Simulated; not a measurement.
# Li_Al (+1) in a 80-atom cell of Al2O3 (R-3c), part 2 of 2

How does the lattice of Al2O3 (R-3c) respond to Li_Al at charge +1, and which states lie at the filling edge? The model is a cell of 80 host atoms with 1 Al taken out and 1 Li put in.

Plane-wave PAW DFT, PBEsol; relaxation and single points of a defect supercell at fixed charge in a uniform background.

So far: Set-up; Relaxing the atoms, PBEsol.

**3. Single point**

Level of this step: plane-wave PAW DFT, PBEsol; single point of a charged defect supercell on the structure relaxed with PBEsol; PAW set soft_1.

The relaxed structure is kept and the sampling changed to a 2×2×2 shifted mesh. This run also reports how far each state near the gap is spread, and the spin density at the nuclei.

The sampling is now a 2×2×2 shifted mesh.

qp1_M3.point/input.yaml

```yaml
crystal:
  checkpoint: "../qp1_M3.relax.run"
  host: checkpoint
total_charge: 1
basis:
  ecutwfc: 420
  xc_grid: 2
hamiltonian:
  xc: pbesol
  pseudopotentials: { kind: paw, paw: { folder: soft_1 }, xc_functional: pbe }
kpoints:
  mp_grid: { grid: [2, 2, 2], shift: [0.5, 0.5, 0.5] }
magnetization:
  spin_polarized: true
  initial_magnetization: 3
  spin_locking: { lock_magnetization: hard }
scf:
  occupations: { method: fermi_dirac, width: 0.01 }
  max_iter: 60
output:
  forces: true
  eigenvalues: true
  charged_corrections:
    epsilon: [3.29, 3.29, 3.26]
    static_epsilon: [9.66, 9.66, 11.75]
    defect_position: [0.426023, 0.426023, 0.426023]
  eigenstates: { localisation: true }
  populations: true
  efg: {}
checkpoint:
  read: "../qp1_M3.relax.run"
  write: "../qp1_M3.point.run"
  compress: false
  write_wavefunctions: false
  write_every: 100000
```

On the command line:

```
$ dft run input.yaml --threads 4 --pin off --max-ram 7536MiB --backend cpu --events-out ev --progress --plain --runs-dir out
```

Numbers of over 12 decimals in the logs are rounded to 6 here.

The log of the run:

```text
[...]
crystal.checkpoint: the structure is that of <dir>, a `relax` run, at its step 10: its result, under pbesol at a charge of 1 e; 80 atoms read, 0 with a starting moment; crystal.structure_sha256 for this input is
[...]
Crystal: 80 atoms, lattice volume = 684.717 Å³
Basis set: ecut = 420 eV, 13355 PW (Γ), exchange–correlation on 144×144×144 points (8 copies of the dense FFT grid, shifted against one another)
Bands: 273, of which v1, the nominal top of the filled ones, is band 192 counted from 1 (191 counted from 0)
Symmetry: 1 space group operations
[...]
k-points: 4 of 8 (time reversal used)
[...]
Stability of the state it starts from, as read at its close in the collinear treatment: not read negative (Ritz values of 1 − χ₀K, real part plus size of imaginary part, from 1.1 to 1.2, by its mixing steps under no symmetry); [...]
Starting moments: Σ|m| = 3 μB on 80 of 80 sites; this step starts from the density that it was given
[...]
iter 1 solved again at ethr=9.05e-5 eV; its pass at ethr=3.10e-3 eV (dr2=3.47e-1 eV) is discarded
[...]
SCF iter  16: F=-43509.688753 eV  HF=-43509.688753 eV  |F-HF|=1.31e-10  |Δ(HF+E_count)|=   1.36e-9  Δρ=4.70e-7 (↑3.98e-7 ↓4.70e-7)  dr2=2.51e-9  dr2_m=2.85e-10  M=3.000 μB ∫|m|=3.184 μB  ethr=7.06e-12  ⟨swp⟩=2.0  Hψ=3749  notcnv=0
SCF 1 converged in 16 iterations: F = -43509.688753 eV  dr2 = 2.51e-9
[...]
SCF converged after 16 iterations
[...]
Magnetization: 3.0000 μB (193.0000 up, 190.0000 down)
Absolute magnetization: 3.1853 μB (∫|ρ↑−ρ↓|, with the PAW one-centre terms)
[...]
Per-site moments (μB) at R_I (Å): [(-0.00166693, 0.778755), (0.00367966, 0.801373), (-0.000287433, 0.767208), [... 77 left out ...]
Free energy (F): -43509.688753 eV
[...]
Internal energy: -43509.682153 eV  (E = F + TS)
E sigma→0 (E₀):  -43509.685453 eV
Entropy (-TS):   -0.006600 eV (-0.082 meV/atom)
Fermi energy:    7.316061 (↑ 10.487295, ↓ 7.316060) eV
[...]
--- Forces (eV/Å), atoms counted from 1 ---
  atom   1  Al    -0.02109069     0.03864168     0.00464276
  atom   2  Li    -0.01403085    -0.08026526     0.05096613
  [... 15 atoms left out ...]
  atom  18  O      0.02450501    -0.01195642    -0.00475257
  [... 1 atom left out ...]
  atom  20  O      0.10320914     0.05417577    -0.04246945
  [... 4 atoms left out ...]
  atom  25  O     -0.03636220     0.08080642    -0.02102748
  atom  26  O      0.04120975    -0.02844130    -0.06113513
  [... 20 atoms left out ...]
  atom  47  O      0.02187665     0.09255402    -0.04709487
  [... 1 atom left out ...]
  atom  49  O     -0.01277131     0.07372379     0.04736177
  [... 3 atoms left out ...]
  atom  53  Al     0.05101808    -0.00747950     0.02702496
  [... 9 atoms left out ...]
  atom  63  Al    -0.11128644     0.06274726     0.06797370
  [... 17 atoms left out ...]
  max |Σ_I F_I| component: 1.46e-5 eV/Å
--- PAW observables at the nuclei: V_zz in 10²¹ V/m², potentials from the cell's mean, atoms counted from 1 ---
  atom   1  Al V_zz =    +0.383477   η = 0.1190   by run symmetry: allowed
            electrostatic potential = -1231.405682 V   contact ρ = 10081.470292 e/Å³   contact ρ_s (e/Å³): all electrons -0.092244, valence -0.093802
  atom   2  Li V_zz =    +0.038127   η = 0.4754   by run symmetry: allowed
[...]
atom  18  O  V_zz =    -2.743304   η = 0.7616   by run symmetry: allowed
[...]
atom  20  O  V_zz =    +4.460564   η = 0.7808   by run symmetry: allowed
[...]
atom  25  O  V_zz =    -2.699719   η = 0.8252   by run symmetry: allowed
[...]
atom  26  O  V_zz =    +3.381927   η = 0.8241   by run symmetry: allowed
[...]
atom  47  O  V_zz =    -1.567704   η = 0.1298   by run symmetry: allowed
[...]
atom  49  O  V_zz =    -3.460693   η = 0.9940   by run symmetry: allowed
[...]
atom  53  Al V_zz =    +0.383786   η = 0.6841   by run symmetry: allowed
[...]
atom  63  Al V_zz =    +0.363071   η = 0.5022   by run symmetry: allowed
[...]
F Makov-Payne    = n/a  (the rows are of the electrons' constant alone; dft place-levels tells what screens the charge)
[...]
--- Band table (eV; the first three rows and the last of 8) ---
[...]
[... further k-points left out ...]
--- Löwdin populations: 80 sites ---
  site symbol       q [e]    m [muB]
     0     Al      1.7667    -0.0116
     1     Li      2.1662    -0.0059
  [... 15 atoms left out ...]
    17      O      6.7032     0.2594
  [... 1 atom left out ...]
    19      O      6.6987     0.3098
  [... 4 atoms left out ...]
    24      O      6.7050     0.2582
    25      O      6.7192     0.2767
  [... 20 atoms left out ...]
    46      O      6.7267     0.2186
  [... 1 atom left out ...]
    48      O      6.7183     0.2750
  [... 3 atoms left out ...]
    52     Al      1.7540    -0.0114
  [... 9 atoms left out ...]
    62     Al      1.7563    -0.0108
  [... 17 atoms left out ...]
  spilling = 0.007739 (of n_electrons = 383.000000)
```

Wall time 3.1 min (4 threads of Arm Neoverse V1, shared host); peak memory 4 GiB.

Under PBEsol at a 2×2×2 shifted mesh the largest force component on this structure is 0.16 eV/Å, so it isn't at rest in these settings.

States next to the filling edge at the first k-point, on the run's own zero (eigenstates.tsv). The participation number counts the atoms that a state is spread over, of 80; bands count from 0.

```tsv
spin	band	energy (eV)	occupation	participation	largest share on	share
down	184	7.062	1.00	36.5	O67	0.07
down	185	7.109	1.00	37.7	O20	0.08
down	186	7.112	1.00	33.4	O49	0.08
down	187	7.151	1.00	44.9	O46	0.04
down	188	7.255	1.00	15.1	O47	0.16
down	189	7.317	0.47	15.7	O47	0.15
down	190	7.357	0.02	19.1	O18	0.14
down	191	7.472	0.00	14.0	O26	0.16
down	192	7.516	0.00	15.3	O20	0.17
down	193	13.786	0.00	78.5	O37	0.02
down	194	15.249	0.00	78.2	O27	0.02
up	187	7.009	1.00	41.0	O70	0.05
up	188	7.015	1.00	42.5	O47	0.05
up	189	7.055	1.00	47.6	O27	0.04
up	190	7.072	1.00	33.1	O47	0.08
up	191	7.213	1.00	48.8	O46	0.03
up	192	7.219	1.00	47.7	O19	0.04
up	193	13.751	0.00	78.6	O37	0.01
up	194	15.211	0.00	78.3	O27	0.02
up	195	16.247	0.00	66.8	Al22	0.02
up	196	16.422	0.00	60.6	O16	0.03
up	197	16.486	0.00	70.1	Al13	0.02
```

Valence electrons by atom (Löwdin), nearest atoms first, with the excess over far atoms of the same element, which can also hold differences between inequivalent host sites (the log counts sites from 0):

```tsv
atom	distance from the centre (Å)	electrons	excess
Li2	0.07	2.166	-
O49	1.98	6.718	-0.038
O20	1.99	6.699	-0.058
O26	2.00	6.719	-0.037
O47	2.06	6.727	-0.030
O18	2.08	6.703	-0.053
O25	2.09	6.705	-0.051
Al1	2.60	1.767	0.030
```

The largest moments in the atoms' spheres: O20 0.25, O26 0.22, O49 0.22, O18 0.21, O25 0.21, O47 0.18 μB.

Isotropic hyperfine couplings from the contact spin densities (Fermi contact term with core polarisation, no dipolar part), the largest:

```tsv
atom	isotope	distance from the centre (Å)	contact spin density (e/Å³)	A (MHz)
Al33	27Al	2.76	-0.110	-6.4
Al53	27Al	2.74	-0.106	-6.1
Al63	27Al	2.76	-0.0959	-5.5
Al1	27Al	2.60	-0.0922	-5.3
Al71	27Al	5.76	-0.0922	-5.3
Al24	27Al	3.53	-0.0752	-4.3
Al34	27Al	3.52	-0.0747	-4.3
Al14	27Al	3.53	-0.0726	-4.2
Al11	27Al	3.24	-0.0683	-3.9
Al54	27Al	3.51	-0.0677	-3.9
```

From the caveats of place-levels on the PBEsol run of this state at a 2×2×2 shifted mesh, each cut to its opening words:

- charge +1 (3 μB): it parts from the run at its places by a charge that spreads by about 2.3 Å along one vector (1.4 Å or more is wide), by its potential at epsilon [3.29, 3.29, [...]
- charge +1 (3 μB): a band-filling correction moves a carrier to the host's band edge, which changes its energy by -0.106 eV
- charge +1 (3 μB): its displacements don't fall off away from the defect: farther atoms stand 0.013 Å off the host's places

**4. Outcome**

| Quantity | Value |
| --- | --- |
| charge | +1 |
| total moment | 3.00 μB, locked in the input |
| energy gained in the first finished relaxation of this state as set up | 2.13 eV, from the randomly displaced start |
| largest displacement from the ideal sites | 0.14 Å |
| neighbours of Li2 | O 1.94, O 1.96, O 1.99, O 2.08, O 2.13, O 2.14 Å |
| move of Li2 off its site | 0.06 Å |
| states at the filling edge | filled in part |
| largest moment in an atom's sphere | 0.25 μB on O20 |

In words: At charge +1 the cell relaxes by 2.13 eV from its start (a figure that depends in part on that start) in its first finished relaxation; after the last one (PBEsol) atoms stand up to 0.14 Å from the ideal sites. place-levels (PBEsol) holds charge +1 at 3 μB (lowest) and 1 μB (0.05 eV over the lowest), and puts (+1/0) at 0.00 eV (with band filling) above the valence top, with a gap of 6.04 eV. The energy fell by 2.133 eV from the randomly displaced start; against the sites as typed, O20 ends farthest off, by 0.14 Å, once the mean shift is taken out. Against a neutral run at the same places, place-levels reads the difference in charge as wide (2.30 Å where it is widest against the cell, wide from 1.36 Å); the carrier so read can be that of either run. Under PBEsol at a 2×2×2 shifted mesh, some levels at the filling edge are filled in part, under a smearing of 0.01 eV. Under PBEsol at a 2×2×2 shifted mesh, the place-levels run that reads this state adds a band-filling term of -0.11 eV, which it does where it finds carriers beyond a band edge of the host. Under PBEsol the spin or a carrier reads as spread out; as far as it is, those hyperfine couplings shrink as the cell grows and aren't those of a centre alone. Limits: PBEsol makes the gap too small and tends to spread out bound carriers; force components of up to 0.16 eV/Å remain in a run at the final settings.

[Logs are printed without paths, hosts, clocks, repeated set-up lines and the standing remarks that a program may print on its own settings, such as how far it seeks lower states.]

[Hosts, paths, dates, database ids (printed as entryN), source tags and the programs' standing remarks are cut or masked in the printed files.]

[A defect's name tells the site on which it was built; relaxed atoms can leave that site.]

[For some hosts the program warned that the k-mesh of the response run may be too coarse for force constants and the static dielectric constant; such warnings are not shown here.]
